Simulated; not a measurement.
# ZnNi: parallel and opposed starts

Wanted: the moments of ZnNi and the energy of each order that was tried.

Program: an electronic-structure code. Level of theory: r²SCAN; plane-wave spin-polarised DFT, collinear, default PAW files, self-consistent single point. Results are calculated unless marked as measured.

The database entry behind the starting cell is an old determination (1936), so it need not match the best structure at ambient conditions.

## 1. Set-up

It takes space group P4/mmm (No. 123, tetragonal). Conventional cell: a = 2.754 Å, b = 2.754 Å, c = 3.214 Å, α = 90.00°, β = 90.00°, γ = 90.00°. Nearest to Zn lie 8 Ni at 2.52 Å and 4 Zn at 2.75 Å. Nearest to Ni lie 8 Zn at 2.52 Å and 4 Ni at 2.75 Å. Farther neighbours are not listed.

## 2. Order 1, typed as ferro +

The density is converged from the given moments; the state reached depends on that start.

All moments start parallel, the simplest order.

Input file input.yaml:

```yaml
crystal:
  lattice:
    - [2.7541809127, 0.0, 0.0]
    - [0.0, 2.7541809127, 0.0]
    - [0.0, 0.0, 3.214]
  atoms:
    - { symbol: Zn, position: [0.5, 0.5, 0.5] }
    - { symbol: Ni, position: [0.0, 0.0, 0.0], spin: 1.0 }
magnetization:
  spin_polarized: true
kpoints:
  mp_grid: { grid: [14, 14, 12] }
hamiltonian:
  xc: r2scan
scf:
  occupations: { method: fermi_dirac, width: 0.05 }
  lower_state_search: "off"
checkpoint:
  write: ground.run
  compress: false
  write_wavefunctions: false
  write_every: 100000
```

Launch:

```console
$ dft run input.yaml --threads 2 --pin off --max-ram 5120MiB --backend cpu --events-out ev --progress --plain --runs-dir out
```

Numbers of over 12 decimals in the logs are rounded to 6 here.

What it wrote:

```text
Engine: dft, aarch64-unknown-linux-gnu
Pseudopotentials: kind: paw
Pseudopotential: Zn, paw, valence charge 12, recommended cutoff 500 eV (meta_gga), Zn.paw
Pseudopotential: Ni, paw, valence charge 18, recommended cutoff 500 eV (meta_gga), Ni.paw
Functional definition: r2SCAN
  parameter k0 = 0.174
  parameter k1 = 0.065
  parameter a1 = 4.9479
  exchange = r2scan_x(k0 = k0, k1 = k1, a1 = a1)
  correlation = r2scan_c
Crystal: 2 atoms, lattice volume = 24.380 Å³
Basis set: ecut = 500 eV, 611 PW (Γ), exchange–correlation on 96×96×96 points (64 copies of the dense FFT grid, shifted against one another)
Bands: 20, of which v1, the nominal top of the filled ones, is band 15 counted from 1 (14 counted from 0)
Symmetry: 16 space group operations
Space group: P4/mmm (ITA 123), of the structure as read, at distance tolerance 2.9e-5 Å
Magnetic group: BNS 123.339 (UNI 999), of the structure as read, at distance tolerance 2.9e-5 Å
k-points: 252 of 2352
Non-local potential: Zn, projectors of the file, l = 0: 2, l = 1: 2, l = 2: 3, l = 3: 1
Non-local potential: Ni, projectors of the file, l = 0: 3, l = 1: 2, l = 2: 3, l = 3: 1
PAW form: soft (Blöchl's): semilocal exchange-correlation on the pseudo side does not see the compensation charge
PAW frozen core: Zn, regenerated for the run's functional (the file was generated under x = pbe(κ = 0.804, μ = 0.219515), c = pbe(β = 0.066725))
PAW frozen core: Ni, regenerated for the run's functional (the file was generated under x = pbe(κ = 0.804, μ = 0.219515), c = pbe(β = 0.066725))
PAW one-centre angular grid: Zn, 590 points (default); XC on 261 of its mesh's 2673 points in the sphere
PAW one-centre angular grid: Ni, 590 points (default); XC on 160 Gauss nodes
Initial density: superposition of atomic densities (chi_scale 0.1, normalization cell)
Starting moments: Σ|m| = 1 μB on 1 of 2 sites
Initial wavefunctions: pseudopotential atomic-orbital guess
Functional: x = r2scan, c = r2scan; τ floored in thin density (d = 2e-4 eV/Å³)
SCF iter   1: F=-9163.630707 eV  HF=-9172.624917 eV  |F-HF|=8.99e0  |Δ(HF+E_count)|=         —  Δρ=1.75e-1 (↑5.68e-2 ↓1.75e-1)  dr2=1.03e1  dr2_τ=3.00e-2  dr2_m=1.02e0  M=0.170 μB ∫|m|=0.261 μB  β_m=0.30  ethr=3.10e-3  ⟨swp⟩=5.3  Hψ=46453  notcnv=0
preconditioner: auto → none  [metal: Δε(μ)=0.006 eV  Ē_g=12.865 eV  σ=0.050 eV  W_gap=0.03  n_scr=6 (ndim 8)  ℏωp=35.3 eV  f_vac=0.000  D(μ)=0.83/eV (n_scr^D=6)  sad-step TF]
SCF iter   2: F=-9171.181061 eV  HF=-9171.616899 eV  |F-HF|=4.36e-1  |Δ(HF+E_count)|=    1.01e0  Δρ=5.14e-2 (↑5.14e-2 ↓3.66e-2)  dr2=4.04e-1  dr2_τ=7.45e-3  dr2_m=3.45e-1  M=0.241 μB ∫|m|=0.349 μB  β_m=0.30  ethr=3.10e-3  ⟨swp⟩=3.1  Hψ=28138  notcnv=0  defer=284  κ⁻¹=1.0e0(r=1)
SCF iter   3: F=-9171.234554 eV  HF=-9171.439989 eV  |F-HF|=2.05e-1  |Δ(HF+E_count)|=   1.77e-1  Δρ=4.56e-2 (↑2.55e-2 ↓4.56e-2)  dr2=3.24e-1  dr2_τ=1.49e-3  dr2_m=2.52e-1  M=0.185 μB ∫|m|=0.293 μB  β_m=0.30  ethr=1.35e-3  ⟨swp⟩=2.8  Hψ=21895  notcnv=0  defer=254  κ⁻¹=1.3e-2(r=2)
SCF iter   4: F=-9171.399563 eV  HF=-9171.371158 eV  |F-HF|=2.84e-2  |Δ(HF+E_count)|=   6.88e-2  Δρ=3.11e-2 (↑3.11e-2 ↓2.27e-2)  dr2=2.01e-2  dr2_τ=7.13e-4  dr2_m=1.54e-1  M=0.160 μB ∫|m|=0.271 μB  β_m=0.30  ethr=1.08e-3  ⟨swp⟩=3.0  Hψ=19384  notcnv=0  defer=256  κ⁻¹=3.0e-3(r=3)
SCF iter   5: F=-9171.416474 eV  HF=-9171.392675 eV  |F-HF|=2.38e-2  |Δ(HF+E_count)|=   2.15e-2  Δρ=2.62e-2 (↑2.62e-2 ↓1.84e-2)  dr2=1.41e-2  dr2_τ=5.69e-4  dr2_m=1.09e-1  M=0.130 μB ∫|m|=0.238 μB  β_m=0.30  ethr=6.71e-5  ⟨swp⟩=2.9  Hψ=25673  notcnv=0  defer=248  κ⁻¹=3.4e-5(r=4)
SCF iter   6: F=-9171.425042 eV  HF=-9171.414145 eV  |F-HF|=1.09e-2  |Δ(HF+E_count)|=   2.15e-2  Δρ=2.00e-2 (↑2.00e-2 ↓1.78e-2)  dr2=2.42e-3  dr2_τ=3.60e-4  dr2_m=7.93e-2  M=0.104 μB ∫|m|=0.205 μB  β_m=0.30  ethr=4.70e-5  ⟨swp⟩=3.0  Hψ=21116  notcnv=0  defer=245  κ⁻¹=1.1e-6(r=5)
SCF iter   7: F=-9171.428793 eV  HF=-9171.420278 eV  |F-HF|=8.52e-3  |Δ(HF+E_count)|=   6.13e-3  Δρ=1.64e-2 (↑1.59e-2 ↓1.64e-2)  dr2=1.76e-4  dr2_τ=2.49e-4  dr2_m=5.81e-2  M=0.083 μB ∫|m|=0.177 μB  β_m=0.45  ethr=8.07e-6  ⟨swp⟩=2.1  Hψ=19200  notcnv=0  defer=245
Mixer restart at iter 7: flushing history
spin-set hold released at iteration 7 (site moments contracting): the magnetisation degrees of freedom join the quasi-Newton model from the next iteration; the mixer history was flushed
SCF iter   8: F=-9171.431056 eV  HF=-9171.424643 eV  |F-HF|=6.41e-3  |Δ(HF+E_count)|=   4.37e-3  Δρ=1.12e-2 (↑1.12e-2 ↓1.12e-2)  dr2=1.34e-5  dr2_τ=1.24e-4  dr2_m=2.80e-2  M=0.066 μB ∫|m|=0.154 μB  β_m=0.30  ethr=5.86e-7  ⟨swp⟩=2.3  Hψ=19939  notcnv=0  defer=245  κ⁻¹=1.0e0(r=1)
SCF iter   9: F=-9171.434247 eV  HF=-9171.426780 eV  |F-HF|=7.47e-3  |Δ(HF+E_count)|=   2.14e-3  Δρ=2.40e-3 (↑4.16e-4 ↓2.40e-3)  dr2=8.02e-4  dr2_τ=1.63e-6  dr2_m=3.94e-4  M=0.027 μB ∫|m|=0.091 μB  β_m=0.30  ethr=4.46e-8  ⟨swp⟩=3.3  Hψ=27546  notcnv=0  defer=245  κ⁻¹=1.6e-2(r=2)
[...]
SCF iter  17: F=-9171.436796 eV  HF=-9171.436796 eV  |F-HF|=1.51e-7  |Δ(HF+E_count)|=   5.40e-6  Δρ=3.94e-6 (↑1.41e-6 ↓3.94e-6)  dr2=1.36e-9  dr2_τ=1.28e-11  dr2_m=1.34e-9  M=0.000 μB ∫|m|=0.000 μB  β_m=0.35  ethr=1.27e-10  ⟨swp⟩=4.0  Hψ=34615  notcnv=0  κ⁻¹=1.6e-7(r=8)
iter 18 did not close the SCF: its close was put off for a magnetic moment that had not settled (scf_convergence_deferred on its scf_iter line)
SCF iter  18: F=-9171.436796 eV  HF=-9171.436796 eV  |F-HF|=8.17e-8  |Δ(HF+E_count)|=   8.99e-8  Δρ=2.79e-6 (↑1.23e-6 ↓2.79e-6)  dr2=5.23e-10  dr2_τ=6.81e-12  dr2_m=7.87e-10  M=0.000 μB ∫|m|=0.000 μB  β_m=1.20  ethr=4.52e-12  ⟨swp⟩=2.0  Hψ=34756  notcnv=0  κ⁻¹=1.7e-7(r=8)
iter 19 did not close the SCF: its close was put off for a magnetic moment that had not settled (scf_convergence_deferred on its scf_iter line)
SCF iter  19: F=-9171.436796 eV  HF=-9171.436796 eV  |F-HF|=2.47e-8  |Δ(HF+E_count)|=   7.05e-8  Δρ=1.31e-6 (↑3.80e-7 ↓1.31e-6)  dr2=3.01e-10  dr2_τ=1.39e-12  dr2_m=8.27e-11  M=0.000 μB ∫|m|=0.000 μB  β_m=0.52  ethr=1.74e-12  ⟨swp⟩=2.0  Hψ=38858  notcnv=0  κ⁻¹=1.9e-7(r=8)
iter 20 did not close the SCF: its close was put off for a magnetic moment that had not settled (scf_convergence_deferred on its scf_iter line)
SCF iter  20: F=-9171.436796 eV  HF=-9171.436796 eV  |F-HF|=9.33e-9  |Δ(HF+E_count)|=   1.94e-8  Δρ=5.61e-7 (↑3.54e-7 ↓5.61e-7)  dr2=2.38e-11  dr2_τ=2.33e-13  dr2_m=3.94e-11  M=0.000 μB ∫|m|=0.000 μB  β_m=1.20  ethr=1.00e-12  ⟨swp⟩=1.9  Hψ=34797  notcnv=0  κ⁻¹=3.5e-8(r=8)
iter 21 did not close the SCF: its close was put off for a magnetic moment that had not settled (scf_convergence_deferred on its scf_iter line)
SCF iter  21: F=-9171.436796 eV  HF=-9171.436796 eV  |F-HF|=4.09e-9  |Δ(HF+E_count)|=   6.37e-9  Δρ=6.43e-7 (↑2.16e-7 ↓6.43e-7)  dr2=3.36e-11  dr2_τ=2.06e-13  dr2_m=3.74e-11  M=0.000 μB ∫|m|=0.000 μB  β_m=0.30  ethr=1.00e-12  ⟨swp⟩=2.0  Hψ=33407  notcnv=0  κ⁻¹=1.5e-7(r=8)
SCF iter  22: F=-9171.436796 eV  HF=-9171.436796 eV  |F-HF|=6.69e-10  |Δ(HF+E_count)|=   4.41e-9  Δρ=1.71e-7 (↑1.71e-7 ↓1.39e-7)  dr2=5.57e-13  dr2_τ=3.26e-14  dr2_m=5.09e-12  M=-0.000 μB ∫|m|=0.000 μB  ethr=1.00e-12  ⟨swp⟩=2.0  Hψ=34232  notcnv=0
WARN: the starting moments were not kept: the SCF closed with an absolute magnetisation of 9.6e-6 μB, where they sum to 1 μB in size (1 site). That is at most 0.1 of that sum. Measured as dr2_m measures the in/out step, that magnetisation stands 9.9e-11 eV from none, at or under the dr2_threshold of 1.0e-7 eV: it is no larger than a step whose dr2_m would equal this threshold. The system may hold no moment; this SCF  [...]
SCF 1 converged in 22 iterations: F = -9171.436796 eV  dr2 = 5.57e-13
  greatest PAW one-centre occupation: 1.001 electrons in one spin orbital (limit 2), on the Ni atom at site 1 (counted from 0), in its partial waves of l = 1
this state was not tested for a lower state beside it, because the mixer in use, unlike msr1, does not test its closes by its own steps (another_mixer; see scf.mixing.algorithm and scf.lower_state_search)
SCF converged after 22 iterations
Magnetization: -0.0000 μB (15.0000 up, 15.0000 down)
Absolute magnetization: 0.0000 μB (∫|ρ↑−ρ↓|, with the PAW one-centre terms)
Spin contamination: 0.0000 ħ² per cell (⟨S²⟩ above its minimum at these occupations)
Per-site moments (μB) at R_I (Å): [(-6.059202391790068e-7, 1.041528), (3.2571777133818262e-6, 1.041528)]
Free energy (F): -9171.436796 eV
Harris-Foulkes:  -9171.436796 eV  (|F-HF|=6.69e-10)
Internal energy: -9171.431559 eV  (E = F + TS)
E sigma→0 (E₀):  -9171.434177 eV
Entropy (-TS):   -0.005237 eV (-2.619 meV/atom)
Fermi energy:    14.618878 eV
--- Per-component energies (eV) ---
  E_band       = -269.099633
  E_kinetic    = 415.069804
  E_local      = -5174.115920  (includes V_loc(G=0)·N_el)
  E_nonlocal   = 1259.121621
  E_hartree    = 2182.151096
  E_xc         = -203.264183
  E_vxc        = -171.506589  (∫ρ·V_xc dr)
  E_paw        = -3495.303163  (= ΣΔE_a)
  E_vpaw       = -973.789634  (= ΣTr[D̂ρ^β])
  E_aug_tail   = 0.000236  (compensation charges beyond the density's cutoff)
  E_vtau       = 11.818704  (kinetic-family band-sum trace: ∫τ·v_τ [+ j·A + Jᵃ·Aᵃ] dr)
  E_ewald      = -4154.608361
  E_core_change = -0.482687  (= ΣΔE_core)
  E_smearing   = -0.005237  (= −TS)
  E_closure    = 0.000000  (closes the sum)
  Σ components = -9171.436796   (vs F -9171.436796, Δ=0.00e0)
```

It took 36 s on 2 threads of Arm Neoverse V2, shared host; peak memory 0.53 GiB.

The site moment vanishes on all atoms.

The run ends non-magnetic by the rule used here (no moment over 0.15 μB; the largest is 0.000).

## 3. Run 2 (antiferro q=(1/2,1/2,1/2) +−)

Wavevectors q are in fractions of the reciprocal vectors of the first cell as typed.

Now an order with opposed moments, at the same cutoff and smearing.

The cell is doubled to 4 atoms to hold this order.

input.yaml, the sections that differ from step 2:

```yaml
crystal:
  lattice:
    - [5.5083618254, 0.0, 0.0]
    - [2.7541809127, 2.7541809127, 0.0]
    - [2.7541809127, 0.0, 3.214]
  atoms:
    - { symbol: Zn, position: [0.75, 0.5, 0.5] }
    - { symbol: Zn, position: [0.25, 0.5, 0.5] }
    - { symbol: Ni, position: [0.0, 0.0, 0.0], spin: 1.0 }
    - { symbol: Ni, position: [0.5, 0.0, 0.0], spin: -1.0 }
kpoints:
  mp_grid: { grid: [13, 13, 13] }
# magnetization, hamiltonian, scf, checkpoint: as in step 2
```

What it wrote:

```text
[...]
Crystal: 4 atoms, lattice volume = 48.760 Å³
Basis set: ecut = 500 eV, 1251 PW (Γ), exchange–correlation on 180×120×128 points (64 copies of the dense FFT grid, shifted against one another)
Bands: 38, of which v1, the nominal top of the filled ones, is band 30 counted from 1 (29 counted from 0)
[... 1 set-up line left out ...]
[...]
k-points: 196 of 2197
[...]
Starting moments: Σ|m| = 2 μB on 2 of 4 sites
Starting magnetic order: antiferromagnet; a translation exchanges its spin sublattices: spin-degenerate at every k-point
[...]
the translation (0.5, 0, 0) carries every atom to within crystal.symmetry.tolerance of an atom of its element with the starting moment reversed, but both spin channels are solved: the dense FFT box has an odd point count along it
SCF iter   1: F=-18327.090770 eV  HF=-18345.262628 eV  |F-HF|=1.82e1  |Δ(HF+E_count)|=         —  Δρ=1.31e-1 (↑1.31e-1 ↓1.31e-1)  dr2=2.08e1  dr2_τ=6.02e-2  dr2_m=2.03e0  M=-0.000 μB ∫|m|=0.461 μB  β_m=0.30  ethr=3.10e-3  ⟨swp⟩=5.5  Hψ=58708  notcnv=0  defer=23
[...]
spin=Collinear: Kerker preconditioning applied to the charge; magnetization (m = ρ↑ − ρ↓) channel mixes plain (no charge-response kernel on spin).
SCF iter   2: F=-18342.370201 eV  HF=-18343.267577 eV  |F-HF|=8.97e-1  |Δ(HF+E_count)|=    2.00e0  Δρ=4.30e-2 (↑4.30e-2 ↓4.30e-2)  dr2=7.85e-1  dr2_τ=1.49e-2  dr2_m=6.13e-1  M=0.000 μB ∫|m|=0.659 μB  β_m=0.30  ethr=3.10e-3  ⟨swp⟩=3.4  Hψ=36092  notcnv=0  defer=824  κ⁻¹=1.0e0(r=1)
[...]
SCF iter  21: F=-18342.875115 eV  HF=-18342.875115 eV  |F-HF|=3.69e-9  |Δ(HF+E_count)|=  9.31e-10  Δρ=2.16e-6 (↑2.16e-6 ↓2.15e-6)  dr2=5.66e-9  dr2_τ=6.68e-12  dr2_m=1.13e-11  M=-0.000 μB ∫|m|=0.000 μB  ethr=9.59e-11  ⟨swp⟩=1.9  Hψ=34801  notcnv=0
[...]
SCF 1 converged in 21 iterations: F = -18342.875115 eV  dr2 = 5.66e-9
[...]
SCF converged after 21 iterations
Magnetization: -0.0000 μB (30.0000 up, 30.0000 down)
Absolute magnetization: 0.0000 μB (∫|ρ↑−ρ↓|, with the PAW one-centre terms)
[...]
Per-site moments (μB) at R_I (Å): [(1.3174037383227083e-8, 1.041528), (1.3174037414577425e-8, 1.041528), (-2.115737716162218e-6, 1.041528), (1.8878546473133987e-6, 1.041528)]
Free energy (F): -18342.875115 eV
[...]
Internal energy: -18342.865487 eV  (E = F + TS)
E sigma→0 (E₀):  -18342.870301 eV
Entropy (-TS):   -0.009628 eV (-2.407 meV/atom)
Fermi energy:    14.626456 eV
[...]
```

Wall time 77 s (2 threads); peak memory 0.99 GiB.

The site moment vanishes on all atoms.

The run ends non-magnetic by the rule used here (no moment over 0.15 μB; the largest is 0.000), 0.381 meV an atom below the first run in free energy.

## 4. Results

| Quantity | Value |
| --- | --- |
| lowest state found | non-magnetic |
| starts that kept a moment | 0 of 2 |

In words: None of the 2 starts keeps a moment, so these runs find no magnetism at this level; orders in larger cells may still exist. The runs' energies spread over 0.38 meV an atom.

**Limits.** The k meshes of the cells are not all equivalent, which blurs small differences. Only free energies at a smearing of 0.05 eV are compared; with states at the Fermi level the differences shift at zero width. Only the starts of this study were tried, which is no proof of the ground state: further patterns and wavevectors are not in the ranking. The cell is a database entry; whether it is the phase that this substance takes at low temperature was not checked, so the results belong to this structure alone. The program's own search for lower states was off in the run that this rests on.

[Logs and program files are shortened in this print: banners, set-up blocks, solver, clock and traceback lines can be left out without a mark of their own.]

[Logs are printed without paths, hosts, clocks, repeated set-up lines and the standing remarks that a program may print on its own settings, such as how far it seeks lower states.]

[Hosts, paths, dates, database ids (printed as entryN), source tags and the programs' standing remarks are cut or masked in the printed files.]

[Where a cell is said to come from a database of computed structures, the database is the Materials Project.]
